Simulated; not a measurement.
## As2S3 (layers cut from the bulk crystal): the gap up the ladder of methods

Aim: the gap of As2S3 (layers cut from the bulk crystal) at several levels of theory on one structure, with the time that each takes.

Main program and level: unnamed code; density functionals, hybrids and G0W0, plane waves, PAW.

This is a report of a sequence of runs, with most program output left out.

**1. The starting structure**

The cell holds 10 atoms: 6 S and 4 As. Its edges and angles: a = 5.867 Å, b = 8.612 Å, c = 28.300 Å, α = 90.0°, β = 90.0°, γ = 90.0°. It derives from As2S3. Vacuum lies along c.

The structure was relaxed with PBE-D3(BJ). At the settings of the band run the largest force is still 0.06 eV/Å. The runs that relaxed it are not among those shown. The Coulomb interaction is cut off across the vacuum.

The logs state that the PAW files were generated under PBE.

**2. PBE on the 4×2×1 mesh**

Levels along a band path and on the mesh show where this functional puts the band edges.

This step: DFT, PBE, plane waves, PAW; PAW set soft_1.

Input file input.yaml:

```yaml
crystal:
  lattice:
    - [5.8670949069, -0.0055456999, 0.0]
    - [0.0131531213, 8.6120453409, 0.0]
    - [0.0, 0.0, 28.3]
  atoms:
    - { symbol: S, position: [0.3059733602, 0.7711506235, 0.4548372078] }
    - { symbol: S, position: [0.0618591144, 0.270539523, 0.4552225874] }
    - { symbol: As, position: [0.9578112768, 0.8769933328, 0.4720284003] }
    - { symbol: As, position: [0.4099828335, 0.376512334, 0.4722576908] }
    - { symbol: S, position: [0.8056826654, 0.6475102127, 0.4987652584] }
    - { symbol: S, position: [0.5620317576, 0.1475689086, 0.4995567702] }
    - { symbol: As, position: [0.4656035102, 0.7323182814, 0.5275858477] }
    - { symbol: As, position: [0.9030887977, 0.2315797138, 0.5280450247] }
    - { symbol: S, position: [0.0153490703, 0.9834420927, 0.5451627922] }
    - { symbol: S, position: [0.3521391439, 0.4848432675, 0.5451068032] }
  periodic: [true, true, false]
kpoints:
  mp_grid: { grid: [4, 2, 1] }
  band_path:
    path: [[0, 0, 0], [0.5, 0, 0], [0.5, 0.5, 0], [0, 0.5, 0], [0, 0, 0]]
    npoints: 10
hamiltonian:
  xc: pbe
  pseudopotentials: { kind: paw, paw: { folder: soft_1 } }
scf:
  occupations: { method: fermi_dirac, width: 0.02 }
  n_extra_bands: 7
output:
  eigenvalues: true
  forces: true
  stress: true
  write_density: true
  write_potential: true
  elf: true
  volumetric_format: npy
```

Command:

```console
$ dft run input.yaml --threads 4 --pin off --max-ram 17510MiB --backend cpu --events-out ev --progress --plain --runs-dir out
```

Elapsed: 70 s, on 4 threads of Arm Neoverse V1, shared host; peak memory 3.3 GiB.

Numbers from this step:

- filled bands: 48
- gap: 2.175 eV
- valence top at: k = (0.300, 0.000, 0.000)
- conduction bottom at: X
- least direct gap: 2.210 eV
- cell height: 28.3 Å
- thickness between outer atoms: 2.556 Å
- ionisation potential (top face): 5.604 eV
- electron affinity (top face): 3.429 eV

Over mesh and path the gap is 2.175 eV, from k = (0.300, 0.000, 0.000) to k = (0.500, 0.000, 0.000). The least direct gap found is 2.210 eV, at k = (0.500, 0.000, 0.000). On the 4×2×1 mesh alone the same run gives 2.184 eV, so that mesh misses an edge of PBE: 2.184 − 2.175 = +0.009 eV. The program's warnings for this run: xc potential rough in thin density.

**3. r2SCAN on the 4×2×1 mesh**

r2SCAN is a meta-GGA: it depends on the kinetic-energy density as well as on the density and its gradient.

This step: DFT, r2SCAN, plane waves, PAW; PAW set soft_1.

Edit input.yaml of step 2 so:

```diff
@@ -20,9 +20,14 @@
   band_path:
-    path: [[0, 0, 0], [0.5, 0, 0], [0.5, 0.5, 0], [0, 0.5, 0], [0, 0, 0]]
-    npoints: 10
+    path:
+      - [0.0, 0.0, 0.0]
+      - [0.5, 0.0, 0.0]
+      - [0.5, 0.5, 0.0]
+      - [0.0, 0.5, 0.0]
+      - [0.3, 0.0, 0.0]
+    npoints: 1
 hamiltonian:
-  xc: pbe
+  xc: r2scan
   pseudopotentials: { kind: paw, paw: { folder: soft_1 } }
 scf:
-  occupations: { method: fermi_dirac, width: 0.02 }
+  occupations: { method: fixed }
   n_extra_bands: 7
@@ -32,5 +37 @@
   stress: true
-  write_density: true
-  write_potential: true
-  elf: true
-  volumetric_format: npy
```

Elapsed: 61 s, on 4 threads; peak memory 3.9 GiB.

This step gave:

```
gap                             : 2.467 eV
valence top at                  : k = (0.300, 0.000, 0.000)
conduction bottom at            : X
least direct gap                : 2.501 eV
cell height                     : 28.30 Å
thickness between outer atoms   : 2.556 Å
ionisation potential (top face) : 5.851 eV
electron affinity (top face)    : 3.383 eV
```

Over mesh and listed points the gap is 2.467 eV, from k = (0.300, 0.000, 0.000) to k = (0.500, 0.000, 0.000). The least direct gap found is 2.501 eV, at k = (0.500, 0.000, 0.000). On the 4×2×1 mesh alone the same run gives 2.476 eV, so that mesh misses an edge of r2SCAN: 2.476 − 2.467 = +0.009 eV. r2SCAN against PBE: 2.467 − 2.175 = +0.292 eV. The runs also differ in plane-wave cutoff (420 eV and 500 eV), so how much of this comes from the functional alone is not known.

**4. HSE06 on the 2×2×1 mesh**

HSE06 mixes in a quarter of exact exchange at short range.

This step: DFT, HSE06, plane waves, PAW; PAW set soft_1.

Edit input.yaml of step 3 so:

```diff
@@ -18,3 +18,3 @@
 kpoints:
-  mp_grid: { grid: [4, 2, 1] }
+  mp_grid: { grid: [2, 2, 1] }
   band_path:
@@ -28,3 +28,3 @@
 hamiltonian:
-  xc: r2scan
+  xc: hse06
   pseudopotentials: { kind: paw, paw: { folder: soft_1 } }
@@ -33,5 +33,4 @@
   n_extra_bands: 7
+  convergence: { dr2_threshold: 1.0e-10 }
 output:
   eigenvalues: true
-  forces: true
-  stress: true
```

Elapsed: 5 min, on 4 threads; peak memory 2.9 GiB; 19 min of CPU time.

This step gave:

```
gap                             : 3.165 eV
valence top at                  : k = (0.300, 0.000, 0.000)
conduction bottom at            : X
least direct gap                : 3.210 eV
ionisation potential (top face) : 6.248 eV
electron affinity (top face)    : 3.083 eV
exact-exchange fraction         : 0.25
```

Over mesh and listed points the gap is 3.165 eV, from k = (0.300, 0.000, 0.000) to k = (0.500, 0.000, 0.000). The least direct gap found is 3.210 eV, at k = (0.500, 0.000, 0.000). On the 2×2×1 mesh alone the same run gives 3.210 eV, so that mesh misses an edge of HSE06: 3.210 − 3.165 = +0.045 eV. HSE06 against PBE: 3.165 − 2.175 = +0.990 eV. The runs also differ in mesh (4×2×1 and 2×2×1), so how much of this comes from the functional alone is not known.

**5. PBE0 on the 2×2×1 mesh**

PBE0 mixes in a quarter of exact exchange at all distances.

This step: DFT, PBE0, plane waves, PAW; PAW set soft_1.

Edit input.yaml of step 4 so:

```diff
@@ -28,3 +28,3 @@
 hamiltonian:
-  xc: hse06
+  xc: pbe0
   pseudopotentials: { kind: paw, paw: { folder: soft_1 } }
@@ -33,3 +33,2 @@
   n_extra_bands: 7
-  convergence: { dr2_threshold: 1.0e-10 }
 output:
```

Run time: 4.9 min. Hardware: 4 threads; peak memory 3.1 GiB.

This step gave:

```yaml
gap: 3.890 eV
valence_top_at: k = (0.300, 0.000, 0.000)
conduction_bottom_at: X
least_direct_gap: 3.946 eV
ionisation_potential_top_face: 6.612 eV
electron_affinity_top_face: 2.722 eV
exact_exchange_fraction: 0.25
```

Over mesh and listed points the gap is 3.890 eV, from k = (0.300, 0.000, 0.000) to k = (0.500, 0.000, 0.000). The least direct gap found is 3.946 eV, at k = (0.500, 0.000, 0.000). On the 2×2×1 mesh alone the same run gives 3.946 eV, so that mesh misses an edge of PBE0: 3.946 − 3.890 = +0.056 eV. PBE0 against HSE06: 3.890 − 3.165 = +0.725 eV, with the same mesh, files and cutoff, and both edges at the same k points.

**6. G0W0@PBE, 2×2×1 mesh, 980 empty bands, screening to 45 eV, PAW set soft_1 files**

G0W0 replaces the xc potential by a self-energy built once from the orbitals of the start. Levels are corrected in the window of bands that the input names, at points of the mesh.

This step: G0W0 on PBE, plane waves, PAW; PAW set soft_1.

Edit input.yaml of step 5 so:

```diff
@@ -19,12 +19,4 @@
   mp_grid: { grid: [2, 2, 1] }
-  band_path:
-    path:
-      - [0.0, 0.0, 0.0]
-      - [0.5, 0.0, 0.0]
-      - [0.5, 0.5, 0.0]
-      - [0.0, 0.5, 0.0]
-      - [0.3, 0.0, 0.0]
-    npoints: 1
 hamiltonian:
-  xc: pbe0
+  xc: pbe
   pseudopotentials: { kind: paw, paw: { folder: soft_1 } }
@@ -32,4 +24,8 @@
   occupations: { method: fixed }
-  n_extra_bands: 7
-output:
-  eigenvalues: true
+  convergence: { dr2_threshold: 1.0e-10 }
+gw:
+  n_empty_bands: 980
+  ecut_chi: 45.0
+  qp_bands: [v3, c3]
+  qp_kpoints: band_edges
+  screening: { model: contour_deformation }
```

Elapsed: 14 min, on 4 threads; peak memory 10 GiB.

This step gave:

| Item | Value |
| --- | --- |
| bands summed | 1028 |
| plane waves in the screening matrix | 993 |
| G0W0 gap over the corrected points | 3.831 eV |
| k of the valence top | -0.5, 0, 0 |
| k of the conduction bottom | -0.5, 0, 0 |
| starting gap on the mesh | 2.211 eV |
| Z at the valence top | 0.7352 |
| Z at the conduction bottom | 0.7666 |
| least direct G0W0 gap over the corrected points | 3.831 eV |

Over all 4 irreducible mesh points the G0W0 gap is 3.831 eV, direct, at k = (-0.500, 0.000, 0.000). The PBE gap of this run on the mesh is 2.211 eV. The two states that bound the G0W0 gap lie that far apart at the start, so the correction of the gap is 3.831 − 2.211 = +1.620 eV.

**7. The ladder**

Each gap is the least one over the points named; times are wall times on shared hosts, not benchmarks. A G0W0 time includes the run's own self-consistent start. Runs with listed points see these and the mesh alone, so an edge that moves elsewhere is missed. Rows marked * are further runs, not shown as steps, whose inputs differ from the G0W0 step on the same start in the columns given; solver thresholds can differ too. Symmetry makes (0.500, 0.000, 0.000) and (-0.500, 0.000, 0.000) one point.

| level | mesh | files, cutoff | bands summed, screening | points | gap (eV) | valence top | conduction bottom | least direct gap (eV) | time |
| --- | --- | --- | --- | --- | --- | --- | --- | --- | --- |
| PBE | 4×2×1 | soft_1 PAW, 420 eV | - | mesh and path | 2.175 | (0.300, 0.000, 0.000) | (0.500, 0.000, 0.000) | 2.210 | 70 s |
| r2SCAN | 4×2×1 | soft_1 PAW, 500 eV | - | mesh and listed points | 2.467 | (0.300, 0.000, 0.000) | (0.500, 0.000, 0.000) | 2.501 | 61 s |
| HSE06 | 2×2×1 | soft_1 PAW, 420 eV | - | mesh and listed points | 3.165 | (0.300, 0.000, 0.000) | (0.500, 0.000, 0.000) | 3.210 | 5 min |
| PBE0 | 2×2×1 | soft_1 PAW, 420 eV | - | mesh and listed points | 3.890 | (0.300, 0.000, 0.000) | (0.500, 0.000, 0.000) | 3.946 | 4.9 min |
| G0W0@PBE* | 2×2×1 | soft_1 PAW, 420 eV | 209, 13.5 eV | all 4 irreducible mesh points | 3.943 | (-0.500, 0.000, 0.000) | (-0.500, 0.000, 0.000) | 3.943 | 70 s |
| G0W0@PBE* | 2×2×1 | soft_1 PAW, 420 eV | 503, 27 eV | all 4 irreducible mesh points | 3.814 | (-0.500, 0.000, 0.000) | (-0.500, 0.000, 0.000) | 3.814 | 3.5 min |
| G0W0@PBE | 2×2×1 | soft_1 PAW, 420 eV | 1028, 45 eV | all 4 irreducible mesh points | 3.831 | (-0.500, 0.000, 0.000) | (-0.500, 0.000, 0.000) | 3.831 | 14 min |

**8. What came out**

```json
{"PBE, over mesh and path": "2.175 eV", "r2SCAN, over mesh and listed points": "2.467 eV", "HSE06, over mesh and listed points": "3.165 eV", "PBE0, over mesh and listed points": "3.890 eV", "G0W0@PBE (1028 bands, 2×2×1), over all 4 irreducible mesh points": "3.831 eV", "known limits": "finite bands, screening cutoff and k mesh; no spin-orbit coupling in G0W0; screening cutoff under 40 eV in some runs; crude mesh"}
```

In words: The rows run from 2.175 eV (PBE) to 3.943 eV (G0W0@PBE (209 bands, 2×2×1)). They differ in mesh, plane-wave cutoff, bands and screening cutoff of G0W0 and the points over which the gap was sought as well as in level, so only pairs that share these are like for like. PBE0 against HSE06: 3.890 − 3.165 = +0.725 eV, with the same mesh, files and cutoff, and both edges at the same k points. G0W0@PBE (1028 bands, 2×2×1) moves the gap of its own start on the mesh by 3.831 − 2.211 = +1.620 eV, between the same two levels. Over mesh and path, PBE puts the valence top at k = (0.300, 0.000, 0.000), where no G0W0 correction was computed. The G0W0 gap over the whole zone is therefore not known from this run; at its settings it can only be equal to or under the 3.831 eV found, and no correction is carried over from another point. For the start itself the gap is 2.175 eV over mesh and path and 2.211 eV on the mesh of the G0W0 run, in runs that differ in mesh (4×2×1 and 2×2×1). For G0W0@PBE: from 209 bands and 13.5 eV to 1028 bands and 45 eV the gap moves by 3.831 − 3.943 = −0.112 eV (rung by rung 3.943, 3.814, 3.831 eV); bands and screening cutoff rise together, so their parts are not told apart. The gap turns back along the series (3.943, 3.814, 3.831 eV), so no line is drawn and the limit is not known. The G0W0 runs are scalar-relativistic. No pair of G0W0 runs that differ in the mesh alone is shown (2×2×1 is a supercell whose nearest images lie 12 Å apart), so the error from the mesh is not known here. G0W0 is shown with one set of atomic data (soft_1 PAW), so the error from the files is not known here. A screening cutoff under 40 eV is crude: G0W0@PBE with 209 bands at 13.5 eV and G0W0@PBE with 503 bands at 27 eV. The 2×2×1 mesh is crude for this cell: the images of its supercell lie only 12 Å apart. Failed or unusable runs of this series, left out of the table: PBE+SOC (4×2×1 mesh, soft_1 PAW files, 420 eV) reached its time limit after 6.8 min; G0W0@HSE06 (2×2×1 mesh, soft_1 PAW files, 420 eV, 455 empty bands) reached its time limit after 20 min.

[Paths, hosts, dates, memory and timing lines, banners, echoed tables and standing remarks are left out of the program output.]

[Logs are printed without paths, hosts, clocks, repeated set-up lines and the standing remarks that a program may print on its own settings, such as how far it seeks lower states.]

[Runs of the session that timed out or met a known fault of the program may be left out.]

[Cells called generated may have been cut or substituted from an entry of the Crystallography Open Database or the Materials Project.]

[Hosts, paths, dates, database ids (printed as entryN), source tags and the programs' standing remarks are cut or masked in the printed files.]
